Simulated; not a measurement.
# Charge state −1 of Ni_B in BP (F-43m), part 2 of 2

How does the lattice of BP (F-43m) respond to Ni_B at charge −1, and which states lie at the filling edge? The model is a cell of 54 host atoms with 1 B taken out and 1 Ni put in.

Plane-wave PAW DFT, r2SCAN; relaxation and single points of a defect supercell at fixed charge in a uniform background.

So far: Set-up; Geometry, r2SCAN.

### 3. Single point

Level of this step: plane-wave PAW DFT, r2SCAN; single point of a charged defect supercell on the structure relaxed with r2SCAN; PAW set soft_1.

This run also reports how far each state near the gap is spread, and the spin density at the nuclei.

The input, qm1_M2.point/input.yaml:

```yaml
crystal:
  checkpoint: "../qm1_M2.relax.run"
  host: checkpoint
total_charge: -1
basis:
  ecutwfc: 500
  xc_grid: 2
hamiltonian:
  xc: r2scan
  pseudopotentials: { kind: paw, paw: { folder: soft_1 } }
kpoints:
  mp_grid: { grid: [2, 2, 2], shift: [0.5, 0.5, 0.5] }
magnetization:
  spin_polarized: true
  initial_magnetization: 2
  spin_locking: { lock_magnetization: hard }
scf:
  occupations: { method: fixed }
  max_iter: 100
output:
  forces: true
  eigenvalues: true
  charged_corrections:
    epsilon: 9.31
    static_epsilon: 9.42
    defect_position: [0.666667, 0.333333, 0.666667]
  eigenstates: { localisation: true }
  populations: true
  efg: {}
  band_densities: [{ bands: [v1, v1] }, { bands: [c1, c1] }]
  write_density: true
  write_potential: true
  volumetric_format: npy
checkpoint:
  read: "../qm1_M2.relax.run"
  write: "../qm1_M2.point.run"
  compress: false
  write_wavefunctions: false
  write_every: 100000
```

Command:

```console
> dft run input.yaml --threads 4 --pin off --max-ram 7536MiB --backend cpu --events-out ev --progress --plain --runs-dir out
```

Numbers of over 12 decimals in the logs are rounded to 6 here.

The program printed:

```text
[...]
crystal.checkpoint: the structure is that of <dir>, a `relax` run, at its step 5: its result, under r2scan at a charge of -1 e; 54 atoms read, 1 with a starting moment; crystal.structure_sha256 for this input is
[...]
Crystal: 54 atoms, lattice volume = 630.129 Å³
Basis set: ecut = 500 eV, 16049 PW (Γ), exchange–correlation on 144×144×144 points (8 copies of the dense FFT grid, shifted against one another)
Bands: 171, of which v1, the nominal top of the filled ones, is band 116 counted from 1 (115 counted from 0)
Symmetry: 1 space group operations
[...]
k-points: 4 of 8 (time reversal used)
[...]
Stability of the state it starts from, as read at its close in the collinear treatment: not read, because the mixer in use, unlike msr1, does not test its closes by its own steps (another_mixer); its run was given moments
Starting moments: Σ|m| = 2 μB on 1 of 54 sites; this step starts from the density that it was given
[...]
SCF iter   1: F=—  HF=-30426.591290 eV  |F-HF|=—  |Δ(HF+E_count)|=         —  Δρ=1.95e-6 (↑1.50e-6 ↓1.95e-6)  dr2=4.03e-8  dr2_τ=2.49e-10  dr2_m=7.60e-10  M=2.000 μB ∫|m|=2.056 μB  β_m=1.20  ethr=5.49e-11  ⟨swp⟩=3.5  Hψ=3242  notcnv=0
[...]
SCF iter   2: F=-30426.591290 eV  HF=-30426.591290 eV  |F-HF|=1.75e-8  |Δ(HF+E_count)|=   1.92e-8  Δρ=1.67e-6 (↑1.18e-6 ↓1.67e-6)  dr2=2.86e-8  dr2_τ=1.65e-10  dr2_m=9.39e-10  M=2.000 μB ∫|m|=2.056 μB  ethr=1.74e-11  ⟨swp⟩=9.5  Hψ=6831  notcnv=0
SCF 1 converged in 2 iterations: F = -30426.591290 eV  dr2 = 2.86e-8
[...]
this state was not tested for a lower state beside it, because the mixer in use, unlike msr1, does not test its closes by its own steps (another_mixer; see scf.mixing.algorithm and scf.lower_state_search)
SCF converged after 2 iterations
Magnetization: 2.0000 μB (117.0000 up, 115.0000 down)
Absolute magnetization: 2.0564 μB (∫|ρ↑−ρ↓|, with the PAW one-centre terms)
[...]
Per-site moments (μB) at R_I (Å): [(0.000328307, 0.810468), (0.014642, 0.799583), (0.000252307, 0.810555), [... 51 left out ...]
Free energy (F): -30426.591290 eV
[...]
Internal energy: -30426.591290 eV  (E = F + TS)
E sigma→0 (E₀):  -30426.591290 eV
Fermi energy:    10.372122 (↑ 10.296738, ↓ 10.372122) eV
[...]
--- Forces (eV/Å), atoms counted from 1 ---
  atom   1  B      0.00066481    -0.00075337    -0.00024888
  atom   2  P     -0.00012213     0.00063001     0.00023486
  [... 19 atoms left out ...]
  atom  22  P      0.00541810    -0.00583903    -0.00092645
  [... 1 atom left out ...]
  atom  24  P      0.00340202    -0.00292397     0.00115369
  atom  25  B     -0.00056104     0.00019323    -0.00044490
  [... 2 atoms left out ...]
  atom  28  P      0.00033214     0.00015926    -0.00319245
  atom  29  B     -0.00213664     0.00096911     0.00198813
  [... 5 atoms left out ...]
  atom  35  B      0.00075414    -0.00213605     0.00049981
  [... 4 atoms left out ...]
  atom  40  P      0.00163075    -0.00209553     0.00309749
  [... 4 atoms left out ...]
  atom  45  B      0.00042718     0.00026071    -0.00101973
  [... 1 atom left out ...]
  atom  47  Ni    -0.00351461     0.00449418    -0.00006261
  [... 5 atoms left out ...]
  atom  53  B      0.00123013     0.00223400     0.00085897
  [... 1 atom left out ...]
  max |Σ_I F_I| component: 6.68e-3 eV/Å
--- PAW observables at the nuclei: V_zz in 10²¹ V/m², potentials from the cell's mean, atoms counted from 1 ---
  [... 42 lines on atoms farther from the defect left out ...]
  atom  22  P  V_zz =    -4.606369   η = 0.0032   by run symmetry: allowed
            electrostatic potential = -1496.117252 V   contact ρ = 16084.232750 e/Å³   contact ρ_s (e/Å³): all electrons +0.634306, valence +0.587515
  [... 2 lines on atoms farther from the defect left out ...]
  atom  24  P  V_zz =    -5.074430   η = 0.0553   by run symmetry: allowed
[...]
atom  25  B  V_zz =    -0.211375   η = 0.8139   by run symmetry: allowed
[...]
atom  28  P  V_zz =    -5.082569   η = 0.0543   by run symmetry: allowed
[...]
atom  29  B  V_zz =    -0.253575   η = 0.4669   by run symmetry: allowed
[...]
atom  35  B  V_zz =    -0.211247   η = 0.8114   by run symmetry: allowed
[...]
atom  40  P  V_zz =    -5.066000   η = 0.0560   by run symmetry: allowed
[...]
atom  45  B  V_zz =    -0.254573   η = 0.4666   by run symmetry: allowed
[...]
atom  47  Ni V_zz =    +2.454769   η = 0.0322   by run symmetry: allowed
[...]
atom  53  B  V_zz =    -0.178302   η = 0.8197   by run symmetry: allowed
[...]
--- Charged-cell corrections in eV (Makov–Payne, q = -1.000 e, ε = 9.310 of the electrons, 9.420 with the ions) ---
[...]
E_corr1          = +0.260537  (monopole, q²α_M/2εL)
  F Makov-Payne    = n/a  (the rows are of the electrons' constant alone; dft place-levels tells what screens the charge)
[...]
--- Band table (eV; the first three rows and the last of 8) ---
[...]
[... further k-points left out ...]
--- Löwdin populations: 54 sites ---
  site symbol       q [e]    m [muB]
     0      B      3.6430     0.0006
     1      P      4.2945     0.0239
  [... 19 atoms left out ...]
    21      P      4.5907     0.2274
  [... 1 atom left out ...]
    23      P      4.6058     0.2083
    24      B      3.6608     0.0183
  [... 2 atoms left out ...]
    27      P      4.6059     0.2077
    28      B      3.6600     0.0164
  [... 5 atoms left out ...]
    34      B      3.6607     0.0183
  [... 4 atoms left out ...]
    39      P      4.6056     0.2087
  [... 4 atoms left out ...]
    44      B      3.6602     0.0163
  [... 1 atom left out ...]
    46     Ni     17.4714     0.5975
  [... 5 atoms left out ...]
    52      B      3.6602     0.0172
  [... 1 atom left out ...]
  spilling = 0.009150 (of n_electrons = 232.000000)
--- Band densities, each state counted as filled ---
  window                                       electrons  max residual (eV)  cut levels
  bands: [v1, v1]                    1.000000 + 1.000000             1.8e-4           1
  bands: [c1, c1]                    1.000000 + 1.000000             1.6e-4           1
```

It took 69 s on 4 threads of Arm Neoverse V1, shared host; peak memory 3.1 GiB.

From eigenstates.tsv, first k-point; energies on the run's zero. The participation number counts the atoms that a state is spread over, of 54; bands count from 0.

| spin | band | energy (eV) | occupation | participation | largest share on | share |
| --- | --- | --- | --- | --- | --- | --- |
| down | 109 | 8.225 | 1.00 | 46.9 | Ni47 | 0.05 |
| down | 110 | 8.246 | 1.00 | 11.3 | Ni47 | 0.27 |
| down | 111 | 8.246 | 1.00 | 11.4 | Ni47 | 0.27 |
| down | 112 | 8.886 | 1.00 | 44.3 | Ni47 | 0.05 |
| down | 113 | 8.886 | 1.00 | 44.3 | Ni47 | 0.05 |
| down | 114 | 10.372 | 1.00 | 5.5 | Ni47 | 0.38 |
| down | 115 | 10.828 | 0.00 | 6.8 | Ni47 | 0.33 |
| down | 116 | 10.831 | 0.00 | 6.8 | Ni47 | 0.33 |
| down | 117 | 11.299 | 0.00 | 51.7 | P8 | 0.03 |
| down | 118 | 11.300 | 0.00 | 51.7 | P50 | 0.03 |
| down | 119 | 11.317 | 0.00 | 50.3 | P14 | 0.03 |
| up | 111 | 8.147 | 1.00 | 45.4 | Ni47 | 0.03 |
| up | 112 | 8.798 | 1.00 | 43.0 | Ni47 | 0.05 |
| up | 113 | 8.799 | 1.00 | 43.0 | Ni47 | 0.05 |
| up | 114 | 9.708 | 1.00 | 7.4 | Ni47 | 0.30 |
| up | 115 | 10.296 | 1.00 | 8.8 | Ni47 | 0.26 |
| up | 116 | 10.297 | 1.00 | 8.8 | Ni47 | 0.26 |
| up | 117 | 11.275 | 0.00 | 51.5 | P8 | 0.03 |
| up | 118 | 11.275 | 0.00 | 51.4 | P50 | 0.03 |
| up | 119 | 11.280 | 0.00 | 50.9 | P14 | 0.03 |
| up | 120 | 11.554 | 0.00 | 46.5 | P50 | 0.03 |
| up | 121 | 11.554 | 0.00 | 46.5 | P8 | 0.03 |

Under r2SCAN at the first k-point of a 2×2×2 shifted mesh, the highest filled state is spin down, spread over 6 of 54 atoms, and the lowest empty one, 0.46 eV above it, is spin down, spread over 7 of 54 atoms.

Valence electrons by atom (Löwdin), nearest atoms first, with the excess over far atoms of the same element, which can also hold differences between inequivalent host sites (the log counts sites from 0):

```csv
atom,distance from the centre (Å),electrons,excess
Ni47,0.03,17.471,-
P22,2.06,4.591,0.286
P28,2.08,4.606,0.301
P24,2.08,4.606,0.301
P40,2.09,4.606,0.301
B29,3.22,3.660,0.017
B35,3.22,3.661,0.017
B53,3.22,3.660,0.017
```

The largest moments in the atoms' spheres: Ni47 0.63, P22 0.06, P40 0.06, P24 0.06, P28 0.06, B35 0.02 μB.

Isotropic hyperfine couplings from the contact spin densities (Fermi contact term with core polarisation, no dipolar part), the largest:

```
atom  isotope  distance from the centre (Å)  contact spin density (e/Å³)  A (MHz)
 P22      31P                          2.06                        0.634     85.1
 P40      31P                          2.09                        0.448     60.1
 P24      31P                          2.08                        0.445     59.8
 P28      31P                          2.08                        0.442     59.2
  P4      31P                          4.94                        0.257     34.5
 P20      31P                          4.94                        0.256     34.4
 P34      31P                          4.94                        0.255     34.2
  P2      31P                          4.94                       0.0855     11.5
 P16      31P                          4.93                       0.0848     11.4
 P32      31P                          4.94                       0.0844     11.3
```

Spin density in the ac plane at fractional y = 0.333, through the centre, with atoms of B and Ni within 0.45 Å of it.

Values in units of 1e-1 e/Å³, 13 rows by 16 columns, each cell a mean:
```
0.0 0.0 0.0 0.0 0.0 0.0 0.1 0.1 0.0 0.1 0.1 0.0 0.0 0.0 0.0 0.0
0.0 0.0 0.0 0.0 0.0 0.0 0.0 0.0 0.2 0.3 0.1 0.0 0.0 0.0 0.0 0.0
0.0 0.0 0.0 0.0 0.0 0.0 0.0 0.1 0.2 0.2 0.3 0.2 0.0 0.0 0.0 0.0
0.0 0.0 0.0 0.0 0.0 0.0 0.0 0.1 0.3 1.1 5.1 2.0 0.3 0.1 0.0 0.0
0.1 0.1 0.1 0.1 0.1 0.1 0.1 0.1 0.3 0.5 8.5 7.0 0.4 0.3 0.1 0.1
0.1 0.0 0.1 0.1 0.1 0.0 0.1 0.1 0.1 0.3 0.3 0.8 0.3 0.3 0.2 0.0
0.1 0.0 0.0 0.0 0.0 0.0 0.0 0.0 0.0 0.1 0.2 0.2 0.1 0.1 0.1 0.0
0.1 0.0 0.0 0.0 0.0 0.0 0.0 0.0 0.0 0.1 0.1 0.0 0.0 0.0 0.0 0.1
0.1 0.0 0.0 0.0 0.0 0.0 0.0 0.0 0.0 0.0 0.1 0.0 0.0 0.0 0.0 0.1
0.1 0.2 0.1 0.0 0.0 0.0 0.0 0.0 0.0 0.1 0.1 0.1 0.0 0.0 0.0 0.0
0.0 0.0 0.0 0.0 0.1 0.0 0.0 0.0 0.0 0.1 0.1 0.0 0.0 0.0 0.0 0.0
0.0 0.0 0.0 0.1 0.2 0.0 0.0 0.0 0.0 0.1 0.1 0.0 0.0 0.0 0.0 0.0
0.0 0.0 0.0 0.0 0.1 0.1 0.0 0.1 0.1 0.1 0.1 0.1 0.0 0.0 0.0 0.0
```
Columns run along a (9.6 Å), rows up along c (9.6 Å). Atoms in or near the plane, at fractional coordinates: B at (0.00, 0.00), B at (0.00, 0.33), B at (0.00, 0.67), B at (0.33, 0.00), B at (0.33, 0.33), B at (0.33, 0.67), B at (0.67, 0.00), B at (0.67, 0.33), Ni at (0.67, 0.67).

Electrostatic potential energy in the ac plane at fractional y = 0.333, through the centre, with atoms of B and Ni within 0.45 Å of it. With pseudopotentials it is smooth inside the atoms' cores, unlike the true potential.

Values in eV, 13 rows by 16 columns, each cell a mean:
```
-22  -4   1  -6  -2 -18 -12   3  -7  -2 -12 -19   2  -3  -4  -6
  7   8   3 -17 -11   6   9   8  -5  -9   5   9   9  -3 -19  -3
  9  12  11   5   1   7  12  12  10   2   4  11  12  10   3   2
-10   9  11   8 -11 -15   5  12  10  -8  -3  -3  10  12   6 -17
-30  -5   4   2  -7 -29 -15   6   4  -2   0   0  -3   6   4 -14
  1   4   0 -19  -8   2   3   4 -12  -8   1  -4   2   0 -14  -2
  8  11  10   0  -4   7  11  11   3  -4   6  11  12   9  -2  -2
  1  11  12   9  -4  -4   9  12  10   1  -6   7  12  12   7  -7
-29  -1   7   6 -12 -31 -11   7   7  -3 -30 -21   6   7   5 -22
-10  -1  -1 -15  -3  -7  -6   3 -13  -8  -4  -9   3  -7 -13  -1
  9  10   7  -9  -9   6  10   9  -3 -13   2  10  10   3 -13  -3
  7  12  12   8   1   4  11  12  10   3   1   9  12  11   6   1
-21   5  10   8 -16 -27  -3   9   9  -4 -28 -13   8  10   5 -25
```
Columns run along a (9.6 Å; values clipped at the 3rd and 97th percentile), rows up along c (9.6 Å). Atoms in or near the plane, at fractional coordinates: B at (0.00, 0.00), B at (0.00, 0.33), B at (0.00, 0.67), B at (0.33, 0.00), B at (0.33, 0.33), B at (0.33, 0.67), B at (0.67, 0.00), B at (0.67, 0.33), Ni at (0.67, 0.67).

Valence density in the ac plane at fractional y = 0.333, through the centre, with atoms of B and Ni within 0.45 Å of it. It is the smooth field of the valence electrons, not physical close to the nuclei.

Ten steps, logarithmic in the rise over the least value, from '0' (0 e/Å³) to '9' (40 e/Å³), each cell a mean:
```
122111122122111122122111122
111111121111111111111111121
111111111100111111101111111
000011111000011111000011111
000001111100001111100001111
100000111100000123200000111
110000112110000257631000112
111101111111101159973100111
122111122122111137984111112
111121122111111112453111112
111111111111111111111111111
100011111000011111000011111
100001111100001111000000111
100000111100000121100000112
110000112110000112110000112
111100111111101111111100111
122111122122111122122111112
111221121111111122111111121
111111111111111111111111111
000011111000011111100011111
000001121100001121100001111
100000122100000122100000112
110000112110000112110000112
111100111111111111111100111
```
Columns run along a (9.6 Å), rows up along c (9.6 Å). Atoms in or near the plane, at fractional coordinates: B at (0.00, 0.00), B at (0.00, 0.33), B at (0.00, 0.67), B at (0.33, 0.00), B at (0.33, 0.33), B at (0.33, 0.67), B at (0.67, 0.00), B at (0.67, 0.33), Ni at (0.67, 0.67).

From the caveats of place-levels on the r2SCAN run of this state at a 2×2×2 shifted mesh, each cut to its opening words:

- charge −1 (2 μB): it parts from the run at its places by a charge that spreads by about 1.6 Å along one vector (1.4 Å or more is wide), by its potential at epsilon 9.31, taken [...]
- charge −1 (2 μB): its alignment with the host at atomic sites is doubtful: the mean over the far sites moves by +0.1324 eV from their farther parts to their nearer, more than [...]
- charge −1 (2 μB): flagged: stability check not made

### 4. Summary of results

| Quantity | Value |
| --- | --- |
| charge | −1 |
| total moment | 2.00 μB, locked in the input |
| energy gained in the first finished relaxation of this state as set up | 2.06 eV, from the randomly displaced start |
| largest displacement from the ideal sites | 0.12 Å |
| neighbours of Ni47 | P 2.08, P 2.08, P 2.08, P 2.09, B 3.21, B 3.21, B 3.21, B 3.23, B 3.23, B 3.23, B 3.23, B 3.23, B 3.23, B 3.24 Å |
| correction by place-levels, image charge and alignment (r2SCAN) | 0.06 eV |
| move of Ni47 off its site | 0.03 Å |
| highest filled state at the first k-point | spin down, spread over 6 of 54 atoms |
| lowest empty state at the first k-point | 0.46 eV above it, spin down, spread over 7 of 54 atoms |
| largest contact hyperfine coupling | 85 MHz (31P, P22) |

In words: At charge −1 the cell relaxes by 2.06 eV from its start (a figure that depends in part on that start) in its first finished relaxation; after the last one (r2SCAN) atoms stand up to 0.12 Å from the ideal sites; at the first k-point the highest filled state is spread over 6 of 54 atoms and the lowest empty one lies 0.46 eV above it. place-levels (r2SCAN) holds charge −1 at 2 μB (lowest) and 0 μB (0.12 eV over the lowest), and puts (0/−1) at 0.93 eV and (−1/−2) at 1.42 eV (with band filling) above the valence top, with a gap of 1.41 eV. The energy fell by 2.059 eV from the randomly displaced start; against the sites as typed, P28 ends farthest off, by 0.12 Å, once the mean shift is taken out. Against a neutral run at the same places, place-levels reads the difference in charge as wide (1.63 Å where it is widest against the cell, wide from 1.36 Å); the carrier so read can be that of either run. What this leaves open: r2SCAN makes the gap too small and tends to spread out bound carriers.

[Logs are printed without paths, hosts, clocks, repeated set-up lines and the standing remarks that a program may print on its own settings, such as how far it seeks lower states.]

[Hosts, paths, dates, database ids (printed as entryN), source tags and the programs' standing remarks are cut or masked in the printed files.]

[A defect's name tells the site on which it was built; relaxed atoms can leave that site.]

[For some hosts the program warned that the k-mesh of the response run may be too coarse for force constants and the static dielectric constant; such warnings are not shown here.]
